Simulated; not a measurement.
# La_i (4-fold void) in CaLa2S4 (I-42d), charge +2

Aim: the structure, spin and electronic states of La_i (4-fold void) in CaLa2S4 (I-42d) with charge +2. The model is a cell of 56 host atoms with 1 La put in.

Calculated with an electronic-structure code; plane-wave PAW DFT, PBEsol and HSE06; relaxation and single points of a defect supercell at fixed charge in a uniform background.

Most raw output is cut from this account.

In doubt: a hybrid run on one k-point (steps 3, 4), which bears on gaps, levels and energies.

### Step 1. Starting point

The cell holds 57 atoms: 8 Ca, 17 La and 32 S. Its edges and angles: a = 12.120 Å, b = 12.120 Å, c = 12.088 Å, α = 60.1°, β = 60.1°, γ = 59.8°. It derives from CaLa2S4 (space group I-42d). Nearest the centre at fractional (0.500, 0.480, 0.985): La57 at 0.01 Å, La22 at 2.27 Å, S55 at 2.28 Å, S26 at 2.28 Å, S35 at 2.30 Å, La12 at 2.70 Å, S51 at 2.72 Å, La18 at 2.75 Å. The cell carries charge +2.

Screening for the image-charge correction: ε∞ = (7.84, 7.84, 7.91), ε0 = (19.34, 19.34, 21.06), from a response run on this crystal (DFPT, PBEsol) at that run's own cell.

The cell's shortest repeat is 12.1 Å.

The run is spin-polarised, with the moment locked to 1 μB.

### Step 2. Geometry, PBEsol

Each atom starts 0.05 Å or so off its site in a random direction. Forces are taken at one point at (¼, ¼, ¼). The cell holds 2 electrons fewer than the neutral one, with a uniform background that keeps it neutral on the whole. The electron count is odd, so at least one spin is unpaired; this run locks the moment at 1 μB.

Input file qp2_M1.relax/input.yaml:

```yaml
crystal:
  lattice:
    - [0.0, 8.54729057, 8.59293813]
    - [8.54729057, 0.0, 8.59293813]
    - [8.54729057, 8.54729057, 0.0]
  atoms:
    - { symbol: Ca, position: [0.0, 0.0, 0.0] }
    - { symbol: Ca, position: [0.25, 0.25, 0.25] }
    - { symbol: Ca, position: [0.5, 0.5, 0.5] }
    - { symbol: Ca, position: [0.75, 0.75, 0.75] }
    - { symbol: Ca, position: [0.125, 0.625, 0.875] }
    - { symbol: Ca, position: [0.375, 0.875, 0.125] }
    - { symbol: Ca, position: [0.625, 0.125, 0.375] }
    - { symbol: Ca, position: [0.875, 0.375, 0.625] }
[... 44 atom lines left out ...]
    - { symbol: S, position: [0.026317, 0.774242, 0.651122] }
    - { symbol: S, position: [0.276317, 0.024242, 0.901122] }
    - { symbol: S, position: [0.526317, 0.274242, 0.151122] }
    - { symbol: S, position: [0.776317, 0.524242, 0.401122] }
  supercell: [1, 1, 1]
  defects:
    - { interstitial: { symbol: La, position: [0.501329, 0.479877, 0.984472] } }
total_charge: 2
basis:
  ecutwfc: 420
  xc_grid: 2
hamiltonian:
  xc: pbesol
kpoints:
  mp_grid: { grid: [1, 1, 1], shift: [0.25, 0.25, 0.25] }
magnetization:
  spin_polarized: true
  initial_magnetization: 1
  spin_locking: { lock_magnetization: hard }
scf:
  occupations: { method: fixed }
  max_iter: 100
output:
  forces: true
  charged_corrections:
    epsilon: [7.84, 7.84, 7.91]
    static_epsilon: [19.34, 19.34, 21.06]
    defect_position: [0.500283, 0.479979, 0.985139]
relax:
  f_tol: 0.02
  max_steps: 60
  random_displacement: { amplitude: 0.05, seed: 5727 }
checkpoint:
  write: "../qp2_M1.relax.run"
  compress: false
  write_wavefunctions: true
  write_every: 100000
```

The run is started by

```sh
> dft run input.yaml --threads 8 --pin off --max-ram 17899MiB --backend cpu --events-out ev --progress --plain --runs-dir out
```

The job ended after 2.2 min (8 threads of Arm Neoverse V2, shared host; peak memory 4 GiB).

Step by step:

```csv
step,energy less that of the first step (eV),largest force component (eV/Å)
1,0.0000,13.7955
2,-4.9198,3.5429
3,-7.5343,0.6979
4,-8.0022,0.1468
5,-8.0114,0.0464
6,-8.0153,0.0254
7,-8.0162,0.0099
```

The atoms that moved most (Å, from the sites as typed, ahead of the random displacement, the mean shift of all atoms taken out):

```csv
atom,dx,dy,dz,length
La22,-0.272,-0.236,-0.074,0.368
La57,0.306,0.116,0.161,0.364
La18,0.229,-0.275,0.065,0.363
La14,0.252,0.242,-0.085,0.359
La12,-0.233,0.264,0.068,0.359
S26,-0.053,-0.242,-0.139,0.284
S35,-0.236,0.041,0.130,0.272
S51,0.226,-0.053,0.141,0.272
```

The largest force component ends at 0.0099 eV/Å, within the tolerance of 0.02 eV/Å. The energy fell by 8.02 eV, counted from the randomly displaced start.

Neighbours of La57 at the end:

```csv
atom,distance (Å)
S51,2.612
S35,2.613
S26,2.616
S55,2.616
La18,2.978
La14,2.979
La12,2.982
La22,2.986
```

### Step 3. Geometry, HSE06

A change of functional changes the forces, most of all where a carrier localises, so the structure is relaxed again under HSE06.

The sampling is now the zone centre alone.

Input file qp2_M1.hrelax/input.yaml:

```yaml
crystal:
  checkpoint: "../qp2_M1.relax.run"
  host: checkpoint
total_charge: 2
basis:
  ecutwfc: 420
  xc_grid: 2
hamiltonian:
  xc: hse06
kpoints:
  mp_grid: { grid: [1, 1, 1] }
magnetization:
  spin_polarized: true
  initial_magnetization: 1
  spin_locking: { lock_magnetization: hard }
scf:
  occupations: { method: fixed }
  max_iter: 100
output:
  forces: true
  charged_corrections:
    epsilon: [7.84, 7.84, 7.91]
    static_epsilon: [19.34, 19.34, 21.06]
    defect_position: [0.500283, 0.479979, 0.985139]
relax:
  f_tol: 0.03
  max_steps: 40
  escape_saddle: false
checkpoint:
  read: "../qp2_M1.relax.run"
  write: "../qp2_M1.hrelax.run"
  compress: false
  write_wavefunctions: true
  write_every: 100000
```

It took 8.6 min on 8 threads; peak memory 3.8 GiB.

The steps of the relaxation:

```csv
step,energy less that of the first step (eV),largest force component (eV/Å)
1,0.0000,0.1280
2,0.0251,0.3775
3,-0.0162,0.0131
```

Relaxation step 2 was tried and not accepted.

The atoms that moved most (Å):

```csv
atom,dx,dy,dz,length
La12,-0.028,0.003,0.000,0.028
La18,0.022,0.002,0.003,0.022
S35,-0.012,0.018,-0.006,0.022
La22,-0.003,-0.022,0.001,0.022
La14,0.012,0.014,0.011,0.022
S51,0.011,-0.010,-0.016,0.021
S29,-0.016,-0.005,0.012,0.021
S55,0.018,0.008,0.004,0.020
```

The largest force component ends at 0.0131 eV/Å, within the tolerance of 0.03 eV/Å. The energy fell by 0.02 eV.

Neighbours of La57 at the end:

```csv
atom,distance (Å)
S26,2.611
S51,2.611
S35,2.611
S55,2.611
La18,2.992
La14,2.993
La22,2.993
La12,2.994
```

### Step 4. Levels and charges at this geometry

The energy is taken again at one point at (¼, ¼, ¼), on the same structure. This run also reports how far each state near the gap is spread, and the spin density at the nuclei.

The sampling is now one point at (¼, ¼, ¼).

Input file qp2_M1.hybq/input.yaml:

```yaml
crystal:
  checkpoint: "../qp2_M1.hrelax.run"
  host: checkpoint
total_charge: 2
basis:
  ecutwfc: 420
  xc_grid: 2
hamiltonian:
  xc: hse06
kpoints:
  mp_grid: { grid: [1, 1, 1], shift: [0.25, 0.25, 0.25] }
magnetization:
  spin_polarized: true
  initial_magnetization: 1
  spin_locking: { lock_magnetization: hard }
scf:
  occupations: { method: fixed }
  max_iter: 100
output:
  forces: true
  charged_corrections:
    epsilon: [7.84, 7.84, 7.91]
    static_epsilon: [19.34, 19.34, 21.06]
    defect_position: [0.500283, 0.479979, 0.985139]
  eigenvalues: true
  eigenstates: { localisation: true }
  populations: true
  efg: {}
  write_density: true
  write_potential: true
  volumetric_format: npy
checkpoint:
  read: "../qp2_M1.hrelax.run"
  write: "../qp2_M1.hybq.run"
  compress: false
  write_wavefunctions: false
  write_every: 100000
```

Wall time 14 min (8 threads); peak memory 6.4 GiB.

Under HSE06 at one point at (¼, ¼, ¼) the largest force component on this structure is 0.05 eV/Å.

From eigenstates.tsv, first k-point; energies on the run's zero. The participation number counts the atoms that a state is spread over, of 57; bands count from 0.

```csv
spin,band,energy (eV),occupation,participation,largest share on,share
down,222,8.433,1.00,32.2,S53,0.08
down,223,8.541,1.00,33.8,S36,0.06
down,224,8.625,1.00,35.6,S52,0.06
down,225,8.697,1.00,33.7,S56,0.06
down,226,8.822,1.00,23.0,S45,0.08
down,227,8.830,1.00,22.4,S31,0.08
down,228,11.410,0.00,12.6,La57,0.23
down,229,11.819,0.00,20.3,La57,0.15
down,230,11.895,0.00,18.7,La57,0.16
down,231,12.171,0.00,34.4,La14,0.07
down,232,12.208,0.00,32.3,La14,0.08
up,223,8.532,1.00,33.9,S36,0.06
up,224,8.618,1.00,35.7,S52,0.06
up,225,8.691,1.00,33.6,S56,0.06
up,226,8.814,1.00,23.0,S45,0.08
up,227,8.822,1.00,22.5,S31,0.08
up,228,10.511,1.00,8.6,La57,0.30
up,229,11.656,0.00,14.9,La57,0.19
up,230,11.822,0.00,17.6,La57,0.17
up,231,12.105,0.00,32.1,La14,0.07
up,232,12.146,0.00,29.7,La57,0.08
up,233,12.220,0.00,39.4,La22,0.07
```

Under HSE06 at one point at (¼, ¼, ¼), the highest filled state is spin up, spread over 9 of 57 atoms, and the lowest empty one, 0.90 eV above it, is spin down, spread over 13 of 57 atoms.

Löwdin populations of the atoms near the centre, and their excess over far atoms of the same element, which can also hold differences between inequivalent host sites (the log counts sites from 0):

```csv
atom,distance from the centre (Å),electrons,excess
La57,0.36,11.123,0.653
S26,2.50,6.452,-0.077
S35,2.52,6.450,-0.079
S55,2.54,6.451,-0.078
La22,2.64,10.514,0.044
S51,2.95,6.455,-0.075
La12,3.04,10.514,0.044
La18,3.11,10.515,0.045
```

The largest moments in the atoms' spheres: La57 0.14, La18 0.03, La12 0.03, La22 0.03, La14 0.03, S26 0.01 μB.

Isotropic hyperfine couplings from the contact spin densities (Fermi contact term with core polarisation, no dipolar part), the largest:

```csv
atom,isotope,distance from the centre (Å),contact spin density (e/Å³),A (MHz)
La57,139La,0.36,-1.09,-102.4
La15,139La,4.94,0.220,20.7
La19,139La,4.79,0.154,14.5
La18,139La,3.11,-0.118,-11.1
La22,139La,2.64,-0.115,-10.9
La23,139La,5.33,0.112,10.6
La9,139La,5.06,0.110,10.4
La14,139La,3.23,-0.109,-10.3
La12,139La,3.04,-0.100,-9.5
La16,139La,6.30,0.0680,6.4
```

Spin density in the bc plane at fractional x = 0.500, through the centre, with atoms of Ca and La and S within 0.45 Å of it.

Values in e/Å³, 13 rows by 16 columns, each cell a mean:
```
 0.000  0.000  0.000  0.000  0.000  0.003  0.002  0.011  0.023  0.005  0.003  0.000  0.007  0.003  0.000  0.000
 0.000  0.000  0.000  0.001  0.005  0.005  0.007  0.028  0.051  0.023  0.002  0.000  0.002  0.002  0.001  0.000
 0.000  0.000  0.000  0.001  0.003  0.003  0.004  0.006  0.011  0.009  0.003  0.001  0.001  0.001  0.000  0.000
 0.000  0.000  0.000  0.000  0.000  0.000  0.001  0.002  0.000  0.000  0.000  0.000  0.000  0.000  0.000  0.000
 0.000  0.000  0.000  0.000  0.000  0.000  0.000  0.000  0.000  0.000  0.001  0.000  0.000  0.000  0.001  0.000
 0.000  0.000  0.000  0.000  0.000  0.000  0.000  0.000  0.000  0.000  0.000  0.000  0.000  0.000  0.001  0.000
 0.000  0.000  0.000  0.001  0.001  0.000  0.000  0.000  0.000  0.000  0.001  0.000  0.000  0.000  0.000  0.000
 0.000  0.000  0.000  0.000  0.000  0.000  0.000  0.000  0.000  0.000  0.000  0.000  0.000  0.000  0.000  0.000
 0.000  0.000  0.001  0.004  0.002  0.001  0.001  0.001  0.000  0.000  0.000  0.000  0.000  0.000  0.000  0.000
 0.000  0.001 -0.001  0.006  0.010  0.000  0.002  0.002  0.001  0.000  0.000  0.000  0.000  0.000  0.000  0.000
 0.000  0.001  0.003  0.003  0.002 -0.001  0.016  0.028  0.008  0.000  0.000  0.000  0.000  0.000  0.000  0.000
 0.000  0.000  0.001  0.003  0.001 -0.001  0.013  0.061  0.031  0.001 -0.003  0.000  0.000  0.000  0.000  0.000
 0.000  0.001  0.000  0.000  0.000  0.002  0.007  0.008  0.008  0.001 -0.003  0.008  0.008  0.001  0.000  0.000
```
Columns run along b (12.1 Å), rows up along c (12.1 Å). Atoms in or near the plane, at fractional coordinates: Ca at (0.51, 0.49), La at (0.11, 0.75), La at (0.37, 0.85), S at (0.78, 0.30), S at (0.92, 0.65), S at (0.68, 0.03), S at (0.26, 0.18), La at (0.50, 0.00).

Valence density in the bc plane at fractional x = 0.500, through the centre, with atoms of Ca and La and S within 0.45 Å of it. It is the smooth field of the valence electrons, not physical close to the nuclei.

Ten steps, logarithmic in the rise over the least value, from '0' (0.0 e/Å³) to '9' (5.8 e/Å³), each cell a mean:
```
1234443222332246777754455543111121
1122333334565434566653233332100111
2222222235677764334432111111000011
3555421124676775322221111110000001
4677653112467776421111111111221111
4677676311235665422111100112344332
3467776521112233222332110012456654
4345666521111111123444321012456566
5322344321001110012344432111246556
5421122322100123322234443322124556
3321123343210147875222333333212234
2110113444421147999621111223221122
2110112344432125899841111112222333
4321111223332111467642223322123445
5532111111222111122321245554222355
5543111110011222210001245666532245
4433223332111233221000135655653223
2322234554321233321000013566654212
2221235666542223321100001245543212
3332124565654222222122110112332112
2332112456665333222334432111111001
2333211234554455543345665321111001
2334321111233467766446666542111111
1234442100112367667645666653111111
```
Columns run along b (12.1 Å), rows up along c (12.1 Å). Atoms in or near the plane, at fractional coordinates: Ca at (0.51, 0.49), La at (0.11, 0.75), La at (0.37, 0.85), S at (0.78, 0.30), S at (0.92, 0.65), S at (0.68, 0.03), S at (0.26, 0.18), La at (0.50, 0.00).

Electrostatic potential energy in the bc plane at fractional x = 0.500, through the centre, with atoms of Ca and La and S within 0.45 Å of it. With pseudopotentials it is smooth inside the atoms' cores, unlike the true potential.

Values in eV, 13 rows by 16 columns, each cell a mean:
```
 13  11   9  10   2  -5   0 -17 -27 -15   7   3   9  13  13  13
  5   4  10  10  -9 -29 -23  -1   3   4   8   9  12  13  13  11
-12 -28 -17   6   6 -19 -29 -13  10  12  11   9  10  12  13  10
  1 -23 -28  -9  10   9   2   4  11  12  13  12  11   6 -11   1
  6   5  -6   1  11  13  11  10  12   9   8  11  10   8 -16 -24
  9  12  12  10  12  12   6 -12  -4  10  11   9   5   8   9   3
 13  11  10  10   7  12   8 -22 -33  -6  11  12   7   7  11  13
  5  11   9  10  12  13  12   6  -8  -2  10  10   9  12  11   2
  1  11  12  11  12  12  10  10  11  12  12  -5 -21  -2  13   7
  9  12  11  -1   1  11   7   5  10  13  14   9 -12 -13  10  10
  3   7  11 -10 -26  -3   9   6   8  12  13  13  11  10  12   9
  8   7  10  11  -1   1   2  -5   4   8  -6   2  10   9  11  11
 12   8  10  12  12  10  -6 -29 -23  -2 -14 -24   4  11  11  13
```
Columns run along b (12.1 Å; values clipped at the 3rd and 97th percentile), rows up along c (12.1 Å). Atoms in or near the plane, at fractional coordinates: Ca at (0.51, 0.49), La at (0.11, 0.75), La at (0.37, 0.85), S at (0.78, 0.30), S at (0.92, 0.65), S at (0.68, 0.03), S at (0.26, 0.18), La at (0.50, 0.00).

From the caveats of place-levels on the HSE06 run of this state at one point at (¼, ¼, ¼), each cut to its opening words:

- charge +2 (1 μB): how wide its charge is, is not read beside other atoms or cores, and a band state would take no correction
- charge +2 (1 μB): its displacements don't fall off away from the defect: farther atoms stand 0.058 Å off the host's places
- charge +2 (1 μB): flagged: stability check not made

### Step 5. Results

| Item | Value |
| --- | --- |
| charge | +2 |
| total moment | 1.00 μB, locked in the input |
| energy gained in the first finished relaxation of this state as set up | 8.02 eV, from the start as set up |
| largest displacement from the places given at the start (HSE06) | 0.39 Å, counted against the far atoms |
| neighbours of La57 (HSE06) | S 2.61, S 2.61, S 2.61, S 2.61, La 2.99, La 2.99, La 2.99, La 2.99 Å |
| correction by place-levels, image charge and alignment (HSE06) | 1.25 eV |
| highest filled state at the first k-point | spin up, spread over 9 of 57 atoms |
| lowest empty state at the first k-point | 0.90 eV above it, spin down, spread over 13 of 57 atoms |
| largest moment in an atom's sphere | 0.14 μB on La57, 0.4 Å from the centre |
| largest contact hyperfine coupling | -102 MHz (139La, La57) |

At charge +2 the cell relaxes by 8.02 eV from its start (a figure that depends in part on that start) in its first finished relaxation; after the last one (HSE06) atoms stand up to 0.39 Å from the places given at the start; at the first k-point the highest filled state is spread over 9 of 57 atoms and the lowest empty one lies 0.90 eV above it. place-levels (HSE06) holds charge +2 at 1 μB, and puts (+3/+2) at 1.42 eV and (+2/+1) at 1.76 eV above the valence top, with a gap of 2.91 eV. The energy fell by 8.016 eV from the randomly displaced start; against the sites as typed, La22 ends farthest off, by 0.37 Å, once the mean shift is taken out. Under HSE06, first to last step the energy falls by 0.016 eV; the largest move, 0.028 Å, is that of La12. Limits: one k-point off the zone centre stands for the whole zone; spin–orbit coupling, which can matter with heavy atoms, is left out.

[Logs are printed without paths, hosts, clocks, repeated set-up lines and the standing remarks that a program may print on its own settings, such as how far it seeks lower states.]

[Hosts, paths, dates, database ids (printed as entryN), source tags and the programs' standing remarks are cut or masked in the printed files.]

[A defect's name tells the site on which it was built; relaxed atoms can leave that site.]

[For some hosts the program warned that the k-mesh of the response run may be too coarse for force constants and the static dielectric constant; such warnings are not shown here.]
